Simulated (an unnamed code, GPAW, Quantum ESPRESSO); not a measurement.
# Angle-resolved view of monolayer Al2ZnS4, part 4 of 6

Aim: the bands that angle-resolved photoemission would see on monolayer Al2ZnS4, and the vacuum level.

unnamed code, Quantum ESPRESSO 7.5 and GPAW 26.7.0; DFT, PBEsol, plane-wave PAW, default files, scalar-relativistic (the session's first sound run).

So far, work function, upper face (eV): step 3 (relaxation, PBEsol) 3.38; step 4 (bands by layer, PBEsol) 3.26; step 6 (Quantum ESPRESSO: planar potential) 3.26.

## (7) Projected DOS and spectra

Level of this step: DFT, PBEsol, plane waves, ultrasoft GBRV pseudopotentials, scalar-relativistic (Quantum ESPRESSO).

projwfc.x splits the states by atom and shell, which the spectra need, since each shell has its own cross section.

File projwfc.in:

```
&projwfc
  prefix = 'pes'
  outdir = './tmp'
  filpdos = 'pes'
  ngauss = 0
  degauss = 0.00882
  DeltaE = 0.05
  Emin = -29.11
  Emax = 12.89
/
```

Command:

```bash
$ OMP_NUM_THREADS=1 mpirun -n 4 projwfc.x -in projwfc.in > projwfc.out
```

Output:

```text
[banner, memory and clock lines left out]
Program PROJWFC v.7.5 starts

          URL

     ./tmp/pes.save/

     IMPORTANT: XC functional enforced from input :
     Exchange-correlation= PBESOL
                           (   1   4  10   8   0   0   0)
     Any further DFT definition will be discarded
     Please, verify this is what you really want

     negative rho (up, down):  4.066E-04 0.000E+00

     Adding external electric field

     Computed dipole along edir(3) :
        Dipole                0.4147 Ry au,          1.0540 Debye
        Dipole field          0.0027 Ry au,

        Potential amp.       -0.2368 Ry
        Total length         43.5098 bohr

     Gaussian broadening (read from input): ngauss,degauss=   0    0.008820

     Calling projwave ....
     one sub-group per band group will be used

     linear algebra parallelized on   4 procs

  Problem Sizes
  natomwfc =           37
  nx       =           19
  nbnd     =           34
  nkstot   =           74
  npwx     =         2089
  nkb      =          108

     Atomic states used for projection
     (read from pseudopotential files):

     state #   1: atom   1 (S  ), wfc  1 (l=0 m= 1)
     state #   2: atom   1 (S  ), wfc  2 (l=1 m= 1)
     state #   3: atom   1 (S  ), wfc  2 (l=1 m= 2)
     state #   4: atom   1 (S  ), wfc  2 (l=1 m= 3)
     state #   5: atom   2 (Al ), wfc  1 (l=0 m= 1)
     state #   6: atom   2 (Al ), wfc  2 (l=1 m= 1)
     state #   7: atom   2 (Al ), wfc  2 (l=1 m= 2)
     state #   8: atom   2 (Al ), wfc  2 (l=1 m= 3)
     state #   9: atom   3 (S  ), wfc  1 (l=0 m= 1)
     state #  10: atom   3 (S  ), wfc  2 (l=1 m= 1)
     state #  11: atom   3 (S  ), wfc  2 (l=1 m= 2)
     state #  12: atom   3 (S  ), wfc  2 (l=1 m= 3)
     state #  13: atom   4 (Al ), wfc  1 (l=0 m= 1)
     state #  14: atom   4 (Al ), wfc  2 (l=1 m= 1)
     state #  15: atom   4 (Al ), wfc  2 (l=1 m= 2)
     state #  16: atom   4 (Al ), wfc  2 (l=1 m= 3)
     state #  17: atom   5 (S  ), wfc  1 (l=0 m= 1)
     state #  18: atom   5 (S  ), wfc  2 (l=1 m= 1)
     state #  19: atom   5 (S  ), wfc  2 (l=1 m= 2)
     state #  20: atom   5 (S  ), wfc  2 (l=1 m= 3)
     state #  21: atom   6 (Zn ), wfc  1 (l=0 m= 1)
     state #  22: atom   6 (Zn ), wfc  2 (l=1 m= 1)
     state #  23: atom   6 (Zn ), wfc  2 (l=1 m= 2)
     state #  24: atom   6 (Zn ), wfc  2 (l=1 m= 3)
     state #  25: atom   6 (Zn ), wfc  3 (l=2 m= 1)
     state #  26: atom   6 (Zn ), wfc  3 (l=2 m= 2)
     state #  27: atom   6 (Zn ), wfc  3 (l=2 m= 3)
     state #  28: atom   6 (Zn ), wfc  3 (l=2 m= 4)
     state #  29: atom   6 (Zn ), wfc  3 (l=2 m= 5)
     state #  30: atom   6 (Zn ), wfc  4 (l=0 m= 1)
     state #  31: atom   6 (Zn ), wfc  5 (l=1 m= 1)
     state #  32: atom   6 (Zn ), wfc  5 (l=1 m= 2)
     state #  33: atom   6 (Zn ), wfc  5 (l=1 m= 3)
     state #  34: atom   7 (S  ), wfc  1 (l=0 m= 1)
     state #  35: atom   7 (S  ), wfc  2 (l=1 m= 1)
     state #  36: atom   7 (S  ), wfc  2 (l=1 m= 2)
     state #  37: atom   7 (S  ), wfc  2 (l=1 m= 3)

 k =   0.0000000000  0.0000000000  0.0000000000
==== e(   1) =  -123.77148 eV ====
     psi = 0.997*[#  21]+0.001*[#  34]
    |psi|^2 = 1.000
==== e(   2) =   -78.11949 eV ====
     psi = 1.000*[#  22]
    |psi|^2 = 1.000
==== e(   3) =   -78.08563 eV ====
     psi = 0.548*[#  24]+0.451*[#  23]
    |psi|^2 = 1.000
==== e(   4) =   -78.08563 eV ====
     psi = 0.548*[#  23]+0.451*[#  24]
    |psi|^2 = 1.000
==== e(   5) =   -15.21501 eV ====
     psi = 0.530*[#   1]+0.262*[#   5]+0.102*[#   9]+0.038*[#  13]+0.017*[#  17]
          +0.016*[#  14]+0.012*[#   6]+0.010*[#   2]+0.004*[#  31]+0.003*[#  10]
          +0.002*[#  18]
    |psi|^2 = 0.997
==== e(   6) =   -14.53661 eV ====
     psi = 0.291*[#   9]+0.200*[#  17]+0.195*[#  13]+0.121*[#   1]+0.120*[#   6]
          +0.029*[#  31]+0.014*[#  18]+0.011*[#  10]+0.006*[#  30]+0.006*[#   5]
          +0.001*[#  14]
    |psi|^2 = 0.997
==== e(   7) =   -12.95464 eV ====
     psi = 0.396*[#  17]+0.248*[#   9]+0.188*[#  14]+0.052*[#   6]+0.029*[#  31]
          +0.022*[#  13]+0.019*[#  30]+0.018*[#   1]+0.013*[#  10]+0.010*[#  34]
          +0.003*[#   5]
    |psi|^2 = 0.997
==== e(   8) =   -11.66042 eV ====
     psi = 0.640*[#  34]+0.262*[#  30]+0.039*[#  31]+0.023*[#  25]+0.011*[#  17]
          +0.007*[#  35]+0.005*[#  18]+0.004*[#   9]+0.001*[#  21]+0.001*[#  13]

    |psi|^2 = 0.996
==== e(   9) =    -6.84170 eV ====
     psi = 0.386*[#  10]+0.116*[#   2]+0.102*[#  18]+0.101*[#   5]+0.095*[#   6]
          +0.065*[#  13]+0.039*[#  17]+0.032*[#   1]+0.022*[#  25]+0.021*[#  14]
          +0.007*[#  31]+0.003*[#  30]+0.002*[#  34]+0.002*[#   9]
    |psi|^2 = 0.994
==== e(  10) =    -5.66741 eV ====
     psi = 0.797*[#  28]+0.094*[#  37]+0.092*[#  27]+0.011*[#  29]+0.002*[#  33]
          +0.001*[#  26]+0.001*[#  36]
    |psi|^2 = 0.999
==== e(  11) =    -5.66741 eV ====
     psi = 0.797*[#  29]+0.094*[#  36]+0.092*[#  26]+0.011*[#  28]+0.002*[#  32]
          +0.001*[#  27]+0.001*[#  37]
    |psi|^2 = 0.999
==== e(  12) =    -5.20593 eV ====
     psi = 0.793*[#  25]+0.068*[#   2]+0.055*[#  18]+0.016*[#  30]+0.014*[#   9]
          +0.013*[#   5]+0.012*[#  35]+0.010*[#   6]+0.005*[#  34]+0.005*[#   1]
          +0.004*[#  10]+0.002*[#  13]
    |psi|^2 = 0.999
==== e(  13) =    -5.04988 eV ====
     psi = 0.891*[#  26]+0.103*[#  29]+0.003*[#  19]
    |psi|^2 = 0.999
==== e(  14) =    -5.04988 eV ====
     psi = 0.891*[#  27]+0.103*[#  28]+0.003*[#  20]
    |psi|^2 = 0.999
==== e(  15) =    -4.38116 eV ====
     psi = 0.432*[#   2]+0.154*[#  18]+0.110*[#  25]+0.062*[#  10]+0.053*[#   9]
          +0.039*[#  31]+0.032*[#  35]+0.028*[#  13]+0.019*[#   5]+0.017*[#   6]
          +0.015*[#  34]+0.010*[#   1]+0.009*[#  17]+0.005*[#  30]+0.005*[#  14]

    |psi|^2 = 0.990
==== e(  16) =    -3.64592 eV ====
     psi = 0.736*[#   4]+0.148*[#   3]+0.071*[#   8]+0.014*[#   7]+0.010*[#  12]
          +0.002*[#  11]
    |psi|^2 = 0.982
[...]
psi = 0.736*[#   3]+0.148*[#   4]+0.071*[#   7]+0.014*[#   8]+0.010*[#  11]
          +0.002*[#  12]
[...]
psi = 0.261*[#  18]+0.215*[#  10]+0.184*[#   2]+0.123*[#  35]+0.104*[#  31]
          +0.044*[#  30]+0.021*[#  34]+0.015*[#  17]+0.009*[#   5]+0.005*[#   9]
          +0.002*[#  14]+0.002*[#  25]
[...]
psi = 0.635*[#  11]+0.294*[#  19]+0.016*[#   3]+0.015*[#  12]+0.007*[#   7]
          +0.007*[#  20]
[...]
psi = 0.635*[#  12]+0.294*[#  20]+0.016*[#   4]+0.015*[#  11]+0.007*[#   8]
          +0.007*[#  19]
[...]
psi = 0.485*[#  19]+0.207*[#  11]+0.114*[#  15]+0.102*[#  20]+0.044*[#  12]
[...]
+0.001*[#   2]+0.001*[#   9]+0.001*[#  13]
[...]
+0.005*[#  32]+0.002*[#  36]
[...]
k =   0.0000000000  0.2886751346  0.0000000000
[...]
psi = 0.988*[#  21]+0.007*[#  33]+0.003*[#  37]
[...]
psi = 1.000*[#  22]
[...]
psi = 0.999*[#  24]
[...]
psi = 0.998*[#  23]
[...]
+0.006*[#   2]+0.002*[#  10]
[...]
+0.002*[#   9]+0.002*[#  18]+0.002*[#  21]
[...]
+0.003*[#  30]+0.002*[#  31]+0.001*[#   9]
[...]
psi = 0.724*[#  29]+0.189*[#  26]+0.081*[#  36]+0.004*[#  32]
[...]
+0.002*[#  35]+0.001*[#  37]
[...]
+0.001*[#  13]+0.001*[#  34]
[...]
psi = 0.787*[#  26]+0.206*[#  29]+0.005*[#  19]
[...]
+0.002*[#   5]+0.002*[#  33]+0.002*[#  30]
[...]
+0.002*[#  33]+0.001*[#   1]
[...]
k =   0.0000000000  0.3849001795  0.0000000000
[...]
psi = 0.989*[#  21]+0.005*[#  33]+0.004*[#  37]
[...]
psi = 0.999*[#  22]
[...]
psi = 0.999*[#  24]
[...]
psi = 0.998*[#  23]+0.001*[#  36]
[...]
psi = 0.641*[#  29]+0.280*[#  26]+0.072*[#  36]+0.004*[#  32]
[...]
psi = 0.690*[#  26]+0.302*[#  29]+0.005*[#  19]
[...]
+0.002*[#  35]+0.001*[#   5]+0.001*[#  31]
[...]
+0.007*[#   7]+0.004*[#  32]+0.001*[#  29]
[...]
k =   0.0000000000  0.4811252244  0.0000000000
[...]
psi = 0.991*[#  21]+0.006*[#  37]+0.002*[#  33]
[...]
psi = 0.999*[#  22]
[...]
psi = 0.999*[#  24]
[...]
psi = 0.998*[#  23]+0.001*[#  36]
[...]
+0.002*[#  14]+0.001*[#  34]+0.001*[#   5]
[...]
psi = 0.588*[#  26]+0.404*[#  29]+0.005*[#  19]
[...]
k =   0.0000000000 -0.5773502692  0.0000000000
[...]
psi = 0.992*[#  21]+0.006*[#  37]
[...]
psi = 0.999*[#  22]
[...]
psi = 0.999*[#  24]
[...]
psi = 0.998*[#  23]+0.001*[#  36]
[...]
psi = 0.542*[#  26]+0.450*[#  29]+0.005*[#  19]
[...]
k =   0.0833333333  0.0481125224  0.0000000000
[...]
psi = 0.994*[#  21]+0.002*[#  32]
[...]
psi = 1.000*[#  22]
[...]
psi = 0.754*[#  23]+0.245*[#  24]
[...]
psi = 0.754*[#  24]+0.245*[#  23]
[...]
k =   0.0833333333  0.1443375673  0.0000000000
[...]
psi = 0.991*[#  21]+0.004*[#  33]+0.001*[#  32]
[...]
psi = 1.000*[#  22]
[...]
psi = 0.751*[#  24]+0.248*[#  23]
[...]
psi = 0.750*[#  23]+0.248*[#  24]
[...]
k =   0.0833333333  0.2405626122  0.0000000000
[...]
psi = 0.989*[#  21]+0.006*[#  33]+0.002*[#  37]
[...]
psi = 1.000*[#  22]
[...]
psi = 0.899*[#  24]+0.100*[#  23]
[...]
psi = 0.899*[#  23]+0.100*[#  24]
[...]
+0.002*[#  31]+0.002*[#  33]+0.002*[#  37]
[...]
+0.001*[#  37]+0.001*[#  33]+0.001*[#  35]
[...]
+0.010*[#   3]+0.008*[#  19]+0.007*[#   4]+0.007*[#  36]+0.005*[#   5
[... cut ...]
0.075*[#  11]+0.060*[#  26]+0.047*[#   2]
[...]
+0.002*[#  28]+0.001*[#  36]
[...]
+0.002*[#   5]+0.002*[#   7]+0.001*[#  28]
[...]
+0.003*[#  19]+0.001*[#  12]+0.001*[#  11]
[...]
+0.001*[#  16]+0.001*[#   2]
[...]
+0.002*[#  32]+0.001*[#  35]
[...]
+0.002*[#  20]+0.001*[#   3]
[...]
+0.002*[#  21]+0.001*[#  29]+0.001*[#  19]+0.001*[#  13]
[...]
+0.002*[#  29]+0.002*[#   2]+0.001*[#  12]+0.001*[#  28]
[...]
+0.003*[#  30]+0.001*[#  37]
[...]
k =  -0.5000000000 -0.2886751347  0.0000000000
[...]
psi = 0.992*[#  21]+0.005*[#  36]+0.002*[#  37]
[...]
psi = 0.999*[#  22]
[...]
psi = 0.749*[#  23]+0.249*[#  24]
[...]
psi = 0.749*[#  24]+0.249*[#  23]+0.001*[#  37]
[...]
+0.003*[#  35]+0.002*[#  17]+0.001*[#  36]
[...]
+0.002*[#  30]+0.002*[#  16]+0.002*[#  33]+0.001*[#  14]
[...]
+0.015*[#  36]+0.003*[#  33]+0.001*[#  20]+0.001*[#  32]
[...]
+0.001*[#  20]+0.001*[#   7]
[...]
+0.001*[#  19]
[...]
+0.001*[#  31]
[...]
+0.003*[#   3]+0.001*[#  17]+0.001*[#  33]+0.001*[#  35]
[...]
+0.002*[#   4]+0.002*[#  35]+0.001*[#  21]+0.001*[#   8]
[...]
+0.001*[#  26]
[...]
+0.001*[#  25]
[...]
+0.001*[#   5]
[...]
+0.003*[#  36]+0.002*[#  15]+0.002*[#   7]+0.001*[#  32]
[...]
+0.003*[#  19]+0.002*[#  16]+0.001*[#  11]
[...]
+0.002*[#  28]+0.002*[#  16]
[...]
+0.002*[#   4]+0.002*[#  36]+0.001*[#  35]
    |psi|^2 = 0.846
==== e(  27) =     1.32264 eV ====
     psi = 0.338*[#  13]+0.092*[#   5]+0.074*[#  11]+0.049*[#  19]+0.035*[#   3]
[...]
+0.001*[#  34]
    |psi|^2 = 0.727
==== e(  28) =     2.44814 eV ====
     psi = 0.234*[#   5]+0.106*[#   6]+0.075*[#   9]+0.062*[#   3]+0.056*[#  10]
[...]
+0.003*[#  32]+0.002*[#  31]+0.002*[#  30]+0.002*[#  34]
    |psi|^2 = 0.801
==== e(  29) =     3.86724 eV ====
     psi = 0.173*[#  14]+0.059*[#   6]+0.034*[#   7]+0.034*[#   9]+0.027*[#  15]
[...]
|psi|^2 = 0.480
==== e(  30) =     4.47446 eV ====
     psi = 0.154*[#  14]+0.133*[#  31]+0.074*[#  17]+0.070*[#  15]+0.045*[#  10]
[...]
+0.006*[#  33]+0.005*[#  20]+0.004*[#  34]+0.003*[#  35]+0.001*[#   1]
          +0.001*[#   7]
    |psi|^2 = 0.673
==== e(  31) =     4.74545 eV ====
     psi = 0.334*[#   8]+0.132*[#  16]+0.111*[#   7]+0.084*[#   4]+0.044*[#  15]
          +0.041*[#  20]+0.028*[#   3]+0.014*[#  19]+0.002*[#  33]+0.002*[#  37]

    |psi|^2 = 0.792
==== e(  32) =     5.25774 eV ====
     psi = 0.241*[#  30]+0.197*[#  32]+0.137*[#  34]+0.066*[#  33]+0.049*[#  35]
          +0.029*[#  36]+0.019*[#  15]+0.011*[#  17]+0.010*[#  37]+0.006*[#  16]
          +0.006*[#  29]+0.005*[#  11]+0.004*[#   9]+0.004*[#  10]+0.004*[#  31]
          +0.003*[#  14]+0.003*[#  18]+0.002*[#   5]+0.002*[#  28]+0.002*[#  12]
          +0.001*[#   3]
    |psi|^2 = 0.801
==== e(  33) =     5.98437 eV ====
     psi = 0.143*[#  31]+0.079*[#  30]+0.074*[#   6]+0.056*[#   7]+0.053*[#  18]
          +0.034*[#  14]+0.025*[#  36]+0.024*[#  10]+0.022*[#  11]+0.022*[#  15]
          +0.019*[#   8]+0.017*[#   3]+0.015*[#   2]+0.015*[#  32]+0.008*[#  37]
          +0.007*[#  12]+0.007*[#  16]+0.007*[#   1]+0.006*[#   4]+0.005*[#  33]
          +0.004*[#  13]+0.003*[#  34]
    |psi|^2 = 0.644
==== e(  34) =     6.47280 eV ====
     psi = 0.226*[#  31]+0.042*[#  19]+0.034*[#  13]+0.020*[#  14]+0.016*[#  34]
          +0.016*[#  32]+
```

This step gave:

```
share of occupied states in no projected shell : 0.0067 of the occupied states in the window
DOS at the Fermi level                         : 0.8914 states/eV/cell
```

The DOS has structure finer than the step of the table below, so its rows give means over 1 eV, whole bins alone (the curve runs from -17.9 to 3.32 eV). Peaks (eV: height): total -13.5: 6.16, -6.4: 15.6, -6.0: 17.7, -2.8: 6.58; S 3p -6.5: 4.34, -5.4: 3.97, -2.8: 5.56, -0.8: 4.71; Zn 3d -6.0: 14.6; Al 3p -6.5: 1.14, 0.8: 1.10, 2.1: 1.31, 3.0: 2.12; S 3s -15.0: 2.85, -14.3: 2.08, -13.5: 4.86, -11.7: 2.43.

The DOS by E, zero at the Fermi level; means over each step; 7 of 8 lines; values in states/eV/cell:

```tsv
E (eV)	total	S 3p	Zn 3d	Al 3p	S 3s	Al 3s	Zn 4p
-17	0	0	0	0	0	0	0
-16	0.619	0.0110	0	0.0836	0.402	0.119	0.00158
-15	2.44	0.0350	3.3e-4	0.498	1.69	0.185	0.0181
-14	2.07	0.0212	0.00179	0.394	1.52	0.0673	0.0389
-13	0.955	0.00981	0.00393	0.119	0.743	0.0224	0.0301
-12	1.88	0.0137	0.104	0.00165	1.28	0.00102	0.346
-11	0.0395	1.4e-4	0.00291	1.9e-5	0.0282	1.8e-6	0.00773
-10	0	0	0	0	0	0	0
-9	0.478	0.289	1.5e-4	0.0379	0.00855	0.138	1.2e-4
-8	2.27	1.37	0.0175	0.149	0.118	0.593	0.00645
-7	2.55	1.12	0.890	0.260	0.0580	0.175	0.00943
-6	11.8	2.70	8.00	0.627	0.133	0.133	0.0740
-5	4.60	3.17	0.412	0.586	0.119	0.0874	0.0463
-4	3.99	3.07	0.146	0.321	0.108	0.0321	0.0782
-3	3.78	3.18	0.100	0.143	0.0487	0.0215	0.197
-2	1.16	0.809	0.0859	0.0105	0.0205	0.00442	0.167
-1	2.95	2.40	0.150	0.0212	0.0664	0.0153	0.231
0	1.06	0.409	0.0368	0.255	0.0766	0.139	0.0415
1	2.18	0.461	9.3e-4	0.604	0.126	0.601	0.00879
2	3.00	0.705	0.00157	0.703	0.219	0.835	0.0103
```

Simulated valence spectra by photon energy, shown to 13 eV, since a deeper line would dwarf them at some energies; the 100 % can be that line's tail at the edge; this run's widths, added to any smearing of the DOS itself: Gaussian 0.6 eV, Lorentzian 0.1 eV plus 0.03 an eV of depth. The intensity by binding energy, zero at the Fermi level; values in % of the maximum within 13 eV:

```tsv
binding energy (eV)	21.2 eV	60 eV	1486.7 eV	5950 eV	8047.8 eV
-1	0.486	0.418	0.380	0.674	0.806
0	2.12	2.76	2.69	5.48	6.61
1	7.81	2.05	9.29	19.1	22.8
2	6.37	2.58	5.40	10.4	12.6
3	36.5	15.2	17.9	25.8	28.9
4	61.9	45.9	24.2	36.6	43.4
5	97.1	95.4	36.1	46.1	52.2
6	80.9	74.3	97.6	98.0	98.3
7	35.0	32.1	26.3	33.3	36.6
8	36.6	37.9	18.4	33.2	39.9
9	14.5	16.6	6.29	10.9	13.0
10	1.88	2.33	1.83	4.98	6.52
11	0.874	1.49	3.31	14.7	20.4
12	-	1.73	11.5	60.8	86.3
```

Spectra as before, but with a recipe of its own (widths, and in some runs the light), which changes peak heights and what is resolved: Gaussian 0.6 eV, Lorentzian 0.1 eV plus 0.03 times the binding energy, linear light, analyser at 54.7°, emission 75° from the normal, Fermi edge at 77 K; some photon energies differ too.

(Continued in part 5 of 6.)

[Logs are printed without paths, hosts, clocks, repeated set-up lines and the standing remarks that a program may print on its own settings, such as how far it seeks lower states.]

[Hosts, paths, dates, database ids (printed as entryN), source tags and the programs' standing remarks are cut or masked in the printed files.]

[Maps of the electrostatic potential energy from the unnamed code leave out the sawtooth potential of an applied field or a dipole correction, so their vacuum need not be flat; work functions include it.]
